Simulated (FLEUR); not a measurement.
## Mn2As: parallel and opposed starts

Aim: find out whether Mn2As carries moments, and which collinear order costs least.

Main program and level: FLEUR MaX-R8.1; PBE; all-electron FLAPW, Dirac cores, scalar-relativistic bands.

## 1. The starting structure

The structure is tetragonal, space group P4/nmm (No. 129). The conventional cell has a = 3.769 Å, b = 3.769 Å, c = 6.278 Å, α = 90.00°, β = 90.00°, γ = 90.00°. Mn has 4 As at 2.51 Å and 8 Mn at 2.67 to 2.80 Å nearest. Nearest to Mn lie 5 As at 2.54 to 2.70 Å and 4 Mn at 2.80 Å. As has 9 Mn at 2.51 to 2.70 Å nearest. Farther neighbours are not listed.

As a file:

```cif
data_structure
_symmetry_space_group_name_H-M 'P 1'
_symmetry_Int_Tables_number 1
_cell_length_a 3.7690
_cell_length_b 3.7690
_cell_length_c 6.2780
_cell_angle_alpha 90.000
_cell_angle_beta 90.000
_cell_angle_gamma 90.000
_cell_volume 89.18
loop_
_atom_site_label
_atom_site_type_symbol
_atom_site_fract_x
_atom_site_fract_y
_atom_site_fract_z
_atom_site_occupancy
Mn1 Mn 0.00000 0.00000 0.00000 1
Mn2 Mn 0.50000 0.50000 0.00000 1
Mn3 Mn 0.50000 0.00000 0.67000 1
Mn4 Mn 0.00000 0.50000 0.33000 1
As5 As 0.50000 0.00000 0.26500 1
As6 As 0.00000 0.50000 0.73500 1
```

The settings of this session are cheaper than careful work needs (see the inputs), so it shows what such settings give, not the properties of the crystal.

## 2. Order 1, typed as ferro ++++

The parallel start comes first: it shows whether parallel moments hold.

inpgen writes inp.xml from crystal.txt; cutoffs, mixing, functional, smearing and local orbitals are then set in the file. The k list default-1 (kpts.xml, not shown) is a Γ-centred 4×4×4 mesh; where the ranks do not divide the number of points, some are split in two of half the weight.

File inp.xml:

```
<?xml version="1.0" encoding="UTF-8" standalone="no"?>
<fleurInput fleurInputVersion="0.39">
   <comment>
      Mn2As
   </comment>
   <calculationSetup>
      <cutoffs Kmax="3.6" Gmax="9.0" GmaxXC="9.0" numbands="0"/>
      <scfLoop itmax="90" minDistance="0.00002" maxIterBroyd="15" imix="Anderson" alpha="0.05" precondParam="0.0" spinf="2.0" sdNocoIR="T"/>
      <coreElectrons ctail="T" frcor="F" kcrel="0" coretail_lmax="0"/>
      <xcFunctional name="pbe" relativisticCorrections="F"/>
      <magnetism jspins="2"/>
      <soc l_soc="F" theta="0.0" phi="0.0" spav="F"/>
      <expertModes spex="0" secvar="F"/>
      <geometryOptimization l_f="F" forcealpha="1.0" forcemix="BFGS" epsdisp="0.00001" epsforce="0.00001"/>
      <ldaU l_linMix="F" mixParam="0.05" spinf="1.0"/>
   </calculationSetup>
   <cell>
      <bzIntegration valenceElectrons="90.0" mode="hist" fermiSmearingEnergy="0.00183747">
         <kPointListSelection listName="default-1"/>
         <xi:include xmlns:xi="http://www.w3.org/2001/XInclude" href="kpts.xml"> </xi:include>
      </bzIntegration>
      <xi:include xmlns:xi="http://www.w3.org/2001/XInclude" href="sym.xml"> </xi:include>
      <bulkLattice scale="1.0">
         <bravaisMatrix>
            <row-1>    7.1223777636173997     0.0000000000000000     0.0000000000000000</row-1>
            <row-2>    0.0000000000000000     7.1223777636173997     0.0000000000000000</row-2>
            <row-3>    0.0000000000000000     0.0000000000000000    11.8637006102387979</row-3>
         </bravaisMatrix>
      </bulkLattice>
   </cell>
   <atomSpecies>
      <species name="Manganese 3.501" element="Mn" atomicNumber="25">
         <mtSphere radius="2.32" gridPoints="767" logIncrement="0.016"/>
         <atomicCutoffs lmax="12" lnonsphr="8"/>
         <electronConfig flipSpins="F">
            <coreConfig>(1s1/2) (2s1/2) (2p1/2) (2p3/2)</coreConfig>
            <valenceConfig>(3s1/2) (3p1/2) (3p3/2) (4s1/2) (3d3/2) (3d5/2)</valenceConfig>
            <stateOccupation state="(3d3/2)" spinUp="1.2505" spinDown="0.7495"/>
            <stateOccupation state="(3d5/2)" spinUp="3.0" spinDown="0.0"/>
         </electronConfig>
         <energyParameters s="4" p="4" d="3" f="4"/>
         <lo type="SCLO" l="0" n="3" eDeriv="0"/>
         <lo type="SCLO" l="1" n="3" eDeriv="0"/>
      </species>
      <species name="Arsenic (As)" element="As" atomicNumber="33">
         <mtSphere radius="2.32" gridPoints="767" logIncrement="0.016"/>
         <atomicCutoffs lmax="12" lnonsphr="8"/>
         <electronConfig flipSpins="F">
            <coreConfig>(1s1/2) (2s1/2) (2p1/2) (2p3/2) (3s1/2) (3p1/2) (3p3/2)</coreConfig>
            <valenceConfig>(4s1/2) (3d3/2) (3d5/2) (4p1/2) (4p3/2)</valenceConfig>
            <stateOccupation state="(4p1/2)" spinUp="0.500000" spinDown="0.500000"/>
            <stateOccupation state="(4p3/2)" spinUp="1.000000" spinDown="1.000000"/>
         </electronConfig>
         <energyParameters s="4" p="4" d="3" f="4"/>
      </species>
   </atomSpecies>
   <atomGroups>
      <atomGroup species="Manganese 3.501">
         <relPos label="                   1">-1.000/4.000 -1.000/4.000 .0000000000</relPos>
         <relPos label="                   2">1.000/4.000 1.000/4.000 .0000000000</relPos>
         <force calculate="T" relaxXYZ="TTT"/>
      </atomGroup>
      <atomGroup species="Manganese 3.501">
         <relPos label="                   3">1.000/4.000 -1.000/4.000 -.3300000000</relPos>
         <relPos label="                   4">-1.000/4.000 1.000/4.000 .3300000000</relPos>
         <force calculate="T" relaxXYZ="TTT"/>
      </atomGroup>
      <atomGroup species="Arsenic (As)">
         <relPos label="                   5">1.000/4.000 -1.000/4.000 .2650000000</relPos>
         <relPos label="                   6">-1.000/4.000 1.000/4.000 -.2650000000</relPos>
         <force calculate="T" relaxXYZ="TTT"/>
      </atomGroup>
   </atomGroups>
   <output dos="F" band="F" slice="F">
      <bandDOS minEnergy="-.5*Htr" maxEnergy="0.5*Htr" sigma="0.015" storeEVData="T"/>
      <plotting iplot="0" polar="F">
         <plot TwoD="T" vec1="  1.0  0.0  0.0" vec2="  0.0  1.0  0.0" vec3="  0.0  0.0  1.0" zero="  0.0  0.0  0.0" file="plot"/>
      </plotting>
      <moessbauerParams electricFieldGradient="F" isomerShift="F" coreHyperfine="F" valenceHyperfine="F"/>
   </output>
</fleurInput>
```

File crystal.txt:

```
Mn2As
&input film=F cartesian=F /
3.76900000000  0.00000000000  0.00000000000
0.00000000000  3.76900000000  0.00000000000
0.00000000000  0.00000000000  6.27800000000
1.8897261246
1.0 1.0 1.0

6
25 0.00000000000  0.00000000000  0.00000000000 : 3.501
25 0.50000000000  0.50000000000  0.00000000000 : 3.501
25 0.50000000000  0.00000000000  0.67000000000 : 3.501
25 0.00000000000  0.50000000000  0.33000000000 : 3.501
33 0.50000000000  0.00000000000  0.26500000000
33 0.00000000000  0.50000000000  0.73500000000

&kpt div1=4 div2=4 div3=4 gamma=T /
```

Run with:

```sh
> OMP_NUM_THREADS=1 inpgen -f crystal.txt > inpgen.log  # inp.xml is then edited as shown
> OMP_NUM_THREADS=1 mpirun -n 4 fleur_MPI > fleur.log
```

The program printed:

```text
Welcome to FLEUR        (www.flapw.de)
      MaX-Release 8.1          (www.max-centre.eu)

 ========== k-point set info ==========
 Selected k-point list: default-1
 k-point list type: mesh
 0 x 0 x 0
 Number of k points: 20

 ------------Calculation Setup---------------------------
 Number of MPI-tasks      :            4
 Number of PE/node        :            4
 Number of OMP-threads    :            1
 k-points in parallel     :            4
 pe's per k-point         :            1
 No of k-point loops      :            5
 Eigenvalue solver        :       lapack
 Number of basis functions:          532
 Approximate size of matrices (H+S) per k-point:         0.004 GB
 --------------------------------------------------------
 Iteration:     1   Distance:      16.80480507 me/bohr^3
 Iteration:     2   Distance:      10.72587691 me/bohr^3
 Iteration:     3   Distance:      10.33044497 me/bohr^3
 Iteration:     4   Distance:       7.91432157 me/bohr^3
 Iteration:     5   Distance:       5.99500562 me/bohr^3
 Iteration:     6   Distance:       3.53617161 me/bohr^3
 Iteration:     7   Distance:       3.02281321 me/bohr^3
 Iteration:     8   Distance:       3.01929440 me/bohr^3
 Iteration:     9   Distance:       2.31730775 me/bohr^3
 Iteration:    10   Distance:       1.28549238 me/bohr^3
[... 14 iterations left out ...]
 Iteration:    25   Distance:       0.00169304 me/bohr^3
 Iteration:    26   Distance:       0.00055357 me/bohr^3
 Iteration:    27   Distance:       0.00063272 me/bohr^3
 Iteration:    28   Distance:       0.00021766 me/bohr^3
 Iteration:    29   Distance:       0.00005759 me/bohr^3
 Iteration:    30   Distance:       0.00004618 me/bohr^3
 Iteration:    31   Distance:       0.00004475 me/bohr^3
 Iteration:    32   Distance:       0.00003055 me/bohr^3
 Iteration:    33   Distance:       0.00002105 me/bohr^3
 Iteration:    34   Distance:       0.00000905 me/bohr^3

 ********************************************************************
 Run finished successfully
 Stop message:
   all done
 ********************************************************************

--- out.xml (last complete iteration) ---
<iteration numberForCurrentRun="   34" overallNumber="   34">
         [... left out ...]
         <bandgap value="0.0233849271" units="eV"/>
         <sumValenceSingleParticleEnergies value="-66.6871120318" units="Htr"/>
         <FermiEnergy value="0.3417745557" units="Htr"/>
         <valenceDensity>
            <mtCharges spin="1">
               <mtCharge atomType="1" total="7.9031881" s="1.1468664" p="3.1633479" d="3.5777063" f="0.0123331"/>
               <mtCharge atomType="2" total="8.4343122" s="1.1330328" p="3.1123531" d="4.1796344" f="0.0077730"/>
               <mtCharge atomType="3" total="6.6212768" s="0.6755901" p="0.9092524" d="5.0178221" f="0.0143948"/>
            </mtCharges>
            <mtCharges spin="2">
               <mtCharge atomType="1" total="5.9412802" s="1.1420778" p="3.1647363" d="1.6220202" f="0.0104821"/>
               <mtCharge atomType="2" total="5.1577192" s="1.1137158" p="3.1050011" d="0.9306094" f="0.0070908"/>
               <mtCharge atomType="3" total="6.7449824" s="0.6726981" p="1.0495710" d="5.0119662" f="0.0089507"/>
            </mtCharges>
            <spinDependentCharge spin="1" total="50.1746254" interstitial="4.2570712" mtSpheres="45.9175543"/>
            <spinDependentCharge spin="2" total="39.8253746" interstitial="4.1374110" mtSpheres="35.6879636"/>
            <totalCharge value="90.0000000000"/>
         </valenceDensity>
         [... left out ...]
         <allElectronCharges>
            <spinDependentCharge spin="1" total="88.1746254" interstitial="4.2572931" mtSpheres="83.9173323"/>
            <spinDependentCharge spin="2" total="77.8253745" interstitial="4.1376353" mtSpheres="73.6877392"/>
            <totalCharge value="165.9999999832"/>
         </allElectronCharges>
         <magneticMomentsInMTSpheres units="muBohr">
            <globalMagMoment atomType="1" vec="0.00000   0.00000   1.96191"/>
            <localMagMoment atomType="1" vec="0.00000   0.00000   1.96191"/>
            <globalMagMoment atomType="2" vec="0.00000   0.00000   3.27659"/>
            <localMagMoment atomType="2" vec="0.00000   0.00000   3.27659"/>
            <globalMagMoment atomType="3" vec="0.00000   0.00000  -0.12370"/>
            <localMagMoment atomType="3" vec="0.00000   0.00000  -0.12370"/>
         </magneticMomentsInMTSpheres>
         <moessbauerParams unitsHFF="kG" unitsIS="e/bohr^3" unitsEFG="Htr/bohr^2">
         </moessbauerParams>
         <totalEnergy value="    -9156.7739731808" units="Htr">
            <sumOfEigenvalues value="    -5291.7941493800">
               <coreElectrons value="-5225.1070373482"/>
               <valenceElectrons value="-66.6871120318"/>
            </sumOfEigenvalues>
            <densityCoulombPotentialIntegral value="-14118.5438409447"/>
            <densityEffectivePotentialIntegral value="-14608.5215517925"/>
            <chargeDenXCDenIntegral value="-377.1675754848"/>
            <FockExchangeEnergyValence value="0.0000000000"/>
            <FockExchangeEnergyCore value="0.0000000000"/>
            <atomTypeDependentContributions atomType="1">
               <electronNucleiInteractionDifferentMTs value="2762.2895520518"/>
               <MadelungTerm value="-19.4525064422"/>
            </atomTypeDependentContributions>
            <atomTypeDependentContributions atomType="2">
               <electronNucleiInteractionDifferentMTs value="2759.5491045076"/>
               <MadelungTerm value="-22.1297278632"/>
            </atomTypeDependentContributions>
            <atomTypeDependentContributions atomType="3">
               <electronNucleiInteractionDifferentMTs value="5442.3453723998"/>
               <MadelungTerm value="-31.2956163716"/>
            </atomTypeDependentContributions>
            <tkbTimesEntropy value="0.0012597382"/>
            <freeEnergy value="-9156.7752329191"/>
            <extrapolationTo0K value="-9156.7746030499"/>
         </totalEnergy>
         <densityConvergence units="me/bohr^3">
            <chargeDensity spin="1" distance="0.0000041258"/>
            <chargeDensity spin="2" distance="0.0000068655"/>
            <overallChargeDensity distance="0.0000090538"/>
            <spinDensity distance="0.0000068076"/>
         </densityConvergence>
      </iteration>
```

Wall time 81 s (4 MPI ranks of Arm Neoverse V1, shared host); peak memory 0.38 GiB.

Spin moment in the muffin-tin sphere by atom:

```
atom  spin moment in the muffin-tin sphere (μB)
 Mn1                                       1.96
 Mn2                                       1.96
 Mn3                                       3.28
 Mn4                                       3.28
 As5                                      -0.12
 As6                                      -0.12
```

This step gave:

| Property | Result |
| --- | --- |
| free energy | -249168.5476 eV |
| program's band gap on this mesh (in a metal only a level spacing) | 0.02338 eV |
| magnetization | 10.35 μB |
| final state | ferromagnetic, with opposed induced moments |

After 34 cycles the largest moment stands at 3.28 μB.

## 3. Order 2, typed as antiferro ++--

Another pattern of signs weighs the neighbour shells otherwise.

Changes to inp.xml since step 2:

```diff
@@ -44,2 +44,15 @@
       </species>
+      <species name="Manganese -3.501" element="Mn" atomicNumber="25">
+         <mtSphere radius="2.32" gridPoints="767" logIncrement="0.016"/>
+         <atomicCutoffs lmax="12" lnonsphr="8"/>
+         <electronConfig flipSpins="F">
+            <coreConfig>(1s1/2) (2s1/2) (2p1/2) (2p3/2)</coreConfig>
+            <valenceConfig>(3s1/2) (3p1/2) (3p3/2) (4s1/2) (3d3/2) (3d5/2)</valenceConfig>
+            <stateOccupation state="(3d3/2)" spinUp="0.7495" spinDown="1.2505"/>
+            <stateOccupation state="(3d5/2)" spinUp="0.0" spinDown="3.0"/>
+         </electronConfig>
+         <energyParameters s="4" p="4" d="3" f="4"/>
+         <lo type="SCLO" l="0" n="3" eDeriv="0"/>
+         <lo type="SCLO" l="1" n="3" eDeriv="0"/>
+      </species>
       <species name="Arsenic (As)" element="As" atomicNumber="33">
@@ -62,3 +75,3 @@
       </atomGroup>
-      <atomGroup species="Manganese 3.501">
+      <atomGroup species="Manganese -3.501">
          <relPos label="                   3">1.000/4.000 -1.000/4.000 -.3300000000</relPos>
```

Changes to crystal.txt since step 2:

```diff
@@ -11,4 +11,4 @@
 25 0.50000000000  0.50000000000  0.00000000000 : 3.501
-25 0.50000000000  0.00000000000  0.67000000000 : 3.501
-25 0.00000000000  0.50000000000  0.33000000000 : 3.501
+25 0.50000000000  0.00000000000  0.67000000000 : -3.501
+25 0.00000000000  0.50000000000  0.33000000000 : -3.501
 33 0.50000000000  0.00000000000  0.26500000000
```

The program printed:

```text
[banner, memory and clock lines left out]
Welcome to FLEUR        (www.flapw.de)
      MaX-Release 8.1          (www.max-centre.eu)

 ========== k-point set info ==========
 Selected k-point list: default-1
 k-point list type: mesh
 0 x 0 x 0
 Number of k points: 20

 ------------Calculation Setup---------------------------
 Number of PE/node        :            4
 Number of OMP-threads    :            1
 k-points in parallel     :            4
 pe's per k-point         :            1
 No of k-point loops      :            5
 Eigenvalue solver        :       lapack
 Number of basis functions:          532
 Approximate size of matrices (H+S) per k-point:         0.004 GB
 Iteration:     1   Distance:      16.86645626 me/bohr^3
 Iteration:     2   Distance:      10.93579739 me/bohr^3
 Iteration:     3   Distance:      10.60820471 me/bohr^3
 Iteration:     4   Distance:       7.54419491 me/bohr^3
 Iteration:     5   Distance:       5.95019986 me/bohr^3
 Iteration:     6   Distance:       3.02906794 me/bohr^3
 Iteration:     7   Distance:       2.99164504 me/bohr^3
 Iteration:     8   Distance:       1.97585300 me/bohr^3
 Iteration:     9   Distance:       1.97685215 me/bohr^3
 Iteration:    10   Distance:       1.21365312 me/bohr^3
[... 18 iterations left out ...]
 Iteration:    29   Distance:       0.00048426 me/bohr^3
 Iteration:    30   Distance:       0.00047407 me/bohr^3
 Iteration:    31   Distance:       0.00032416 me/bohr^3
 Iteration:    32   Distance:       0.00026079 me/bohr^3
 Iteration:    33   Distance:       0.00017997 me/bohr^3
 Iteration:    34   Distance:       0.00012525 me/bohr^3
 Iteration:    35   Distance:       0.00004990 me/bohr^3
 Iteration:    36   Distance:       0.00004693 me/bohr^3
 Iteration:    37   Distance:       0.00002756 me/bohr^3
 Iteration:    38   Distance:       0.00000951 me/bohr^3

 ********************************************************************
 Run finished successfully
 Stop message:
   all done
 ********************************************************************

--- out.xml (last complete iteration) ---
<iteration numberForCurrentRun="   38" overallNumber="   38">
         [... left out ...]
         <bandgap value="0.0199611715" units="eV"/>
         <sumValenceSingleParticleEnergies value="-66.7099868498" units="Htr"/>
         <FermiEnergy value="0.3409169937" units="Htr"/>
         <valenceDensity>
            <mtCharges spin="1">
               <mtCharge atomType="1" total="8.0700579" s="1.1548527" p="3.1754349" d="3.7259088" f="0.0113907"/>
               <mtCharge atomType="2" total="4.9734365" s="1.1033642" p="3.1013852" d="0.7593590" f="0.0077466"/>
               <mtCharge atomType="3" total="6.6880627" s="0.6654224" p="0.9941298" d="5.0144604" f="0.0110267"/>
            </mtCharges>
            <mtCharges spin="2">
               <mtCharge atomType="1" total="5.7667024" s="1.1364387" p="3.1557674" d="1.4604609" f="0.0114594"/>
               <mtCharge atomType="2" total="8.5889981" s="1.1505151" p="3.1293211" d="4.3004406" f="0.0074204"/>
               <mtCharge atomType="3" total="6.7173831" s="0.6781124" p="1.0108149" d="5.0146876" f="0.0108716"/>
            </mtCharges>
            <spinDependentCharge spin="1" total="43.5833862" interstitial="4.1202719" mtSpheres="39.4631143"/>
            <spinDependentCharge spin="2" total="46.4166138" interstitial="4.2704467" mtSpheres="42.1461671"/>
            <totalCharge value="90.0000000000"/>
         </valenceDensity>
         [... left out ...]
         <magneticMomentsInMTSpheres units="muBohr">
            <globalMagMoment atomType="1" vec="0.00000   0.00000   2.30336"/>
            <localMagMoment atomType="1" vec="0.00000   0.00000   2.30336"/>
            <globalMagMoment atomType="2" vec="0.00000   0.00000  -3.61556"/>
            <localMagMoment atomType="2" vec="0.00000   0.00000  -3.61556"/>
            <globalMagMoment atomType="3" vec="0.00000   0.00000  -0.02932"/>
            <localMagMoment atomType="3" vec="0.00000   0.00000  -0.02932"/>
         </magneticMomentsInMTSpheres>
         [... left out ...]
         <totalEnergy value="    -9156.7900975035" units="Htr">
            <sumOfEigenvalues value="    -5291.5377777299">
               <coreElectrons value="-5224.8277908801"/>
               <valenceElectrons value="-66.7099868498"/>
            </sumOfEigenvalues>
            <densityCoulombPotentialIntegral value="-14118.4615831797"/>
            <densityEffectivePotentialIntegral value="-14608.5408390064"/>
            <chargeDenXCDenIntegral value="-377.2425648682"/>
            <FockExchangeEnergyValence value="0.0000000000"/>
            <FockExchangeEnergyCore value="0.0000000000"/>
         [... left out ...]
            <tkbTimesEntropy value="0.0014448833"/>
            <freeEnergy value="-9156.7915423868"/>
            <extrapolationTo0K value="-9156.7908199451"/>
         </totalEnergy>
         <densityConvergence units="me/bohr^3">
            <chargeDensity spin="1" distance="0.0000042628"/>
            <chargeDensity spin="2" distance="0.0000083903"/>
            <overallChargeDensity distance="0.0000093070"/>
            <spinDensity distance="0.0000095141"/>
         </densityConvergence>
      </iteration>
```

The job ended after 90 s (4 MPI ranks; peak memory 0.39 GiB).

Spin moment in the muffin-tin sphere by atom:

```
atom  spin moment in the muffin-tin sphere (μB)
 Mn1                                       2.30
 Mn2                                       2.30
 Mn3                                      -3.62
 Mn4                                      -3.62
 As5                                      -0.03
 As6                                      -0.03
```

This step gave:

| Quantity | Value |
| --- | --- |
| free energy | -249168.9914 eV |
| program's band gap on this mesh (in a metal only a level spacing) | 0.01996 eV |
| magnetization | -2.833 μB |
| final state | ferrimagnetic |

It lies 111 meV a seeded atom under the first start, and its largest moment is 3.62 μB against 3.28 μB.

(Part 1 of 3 ends here.)

[Logs and program files are shortened in this print: banners, set-up blocks, solver, clock and traceback lines can be left out without a mark of their own.]

[Logs are printed without paths, hosts, clocks, repeated set-up lines and the standing remarks that a program may print on its own settings, such as how far it seeks lower states.]

[Hosts, paths, dates, database ids (printed as entryN), source tags and the programs' standing remarks are cut or masked in the printed files.]

[Where a cell is said to come from a database of computed structures, the database is the Materials Project.]
